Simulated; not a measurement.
## Collinear magnetic orders of FeCo3: cost of one run

PBE; plane-wave spin-polarised DFT, collinear, default PAW files, self-consistent single point. The cell holds 8 atoms.

The cell is doubled to 8 atoms to hold this order.

Contents of input.yaml:

```yaml
crystal:
  lattice:
    - [3.53570262, 0.0, 0.0]
    - [0.0, 3.53570262, 0.0]
    - [0.0, 0.0, 7.07140524]
  atoms:
    - { symbol: Fe, position: [0.0, 0.0, 0.0], spin: 2.8 }
    - { symbol: Fe, position: [0.0, 0.0, 0.5], spin: -2.8 }
    - { symbol: Co, position: [0.5, 0.5, 0.0], spin: -2.0 }
    - { symbol: Co, position: [0.5, 0.5, 0.5], spin: 2.0 }
    - { symbol: Co, position: [0.5, 0.0, 0.25], spin: 2.0 }
    - { symbol: Co, position: [0.5, 0.0, 0.75], spin: -2.0 }
    - { symbol: Co, position: [0.0, 0.5, 0.25], spin: 2.0 }
    - { symbol: Co, position: [0.0, 0.5, 0.75], spin: -2.0 }
magnetization:
  spin_polarized: true
kpoints:
  mp_grid: { grid: [12, 12, 6] }
hamiltonian:
  xc: pbe
scf:
  occupations: { method: fermi_dirac, width: 0.1 }
checkpoint:
  write: ground.run
  compress: false
  write_wavefunctions: false
  write_every: 100000
```

Launch:

```bash
$ dft run input.yaml --threads 2 --pin off --max-ram 5120MiB --backend cpu --events-out ev --progress --plain --runs-dir out
```

The cutoff in use is 420 eV. For reference, a run of the same kind (4 atoms, 84 k-points, 46 bands, 847 plane waves and two spins; 14 SCF cycles) took 12 s and 0.58 GiB on the same hardware.

In doubt: warnings of the run leave room for a lower electronic state (in some of the runs), so energies may not be the lowest and differences between runs may mislead.

What time and memory should one allow on 2 threads of Arm Neoverse V2, shared host?

A cutoff of 420 eV is a sphere of radius 10.5 Å⁻¹, so a cell of 88 Å³ holds about V·G³/6π² = 1,728 plane waves. Symmetry cuts the 12×12×6 mesh from 864 to 112 points. The run has 112 k-points, 91 bands, 1,699 plane waves and two spins. Taking the work of a cycle as k-points × spins × bands × plane waves, that is 5.3 times the reference, or 65 s at the reference's 14 cycles. The run needed 36 SCF cycles, which makes it about 2.8 min. One copy of the wavefunctions takes 0.52 GiB at 16 bytes a coefficient, against 0.098 GiB in the reference; grids, projectors and work arrays come on top. Measured: about 4.6 min, with a peak of 1.5 GiB. The run took longer than the estimate, which leaves out the steps that grow as the square of the band count.

[Logs and program files are shortened in this print: banners, set-up blocks, solver, clock and traceback lines can be left out without a mark of their own.]

[Logs are printed without paths, hosts, clocks, repeated set-up lines and the standing remarks that a program may print on its own settings, such as how far it seeks lower states.]

[Hosts, paths, dates, database ids (printed as entryN), source tags and the programs' standing remarks are cut or masked in the printed files.]

[Where a cell is said to come from a database of computed structures, the database is the Materials Project.]
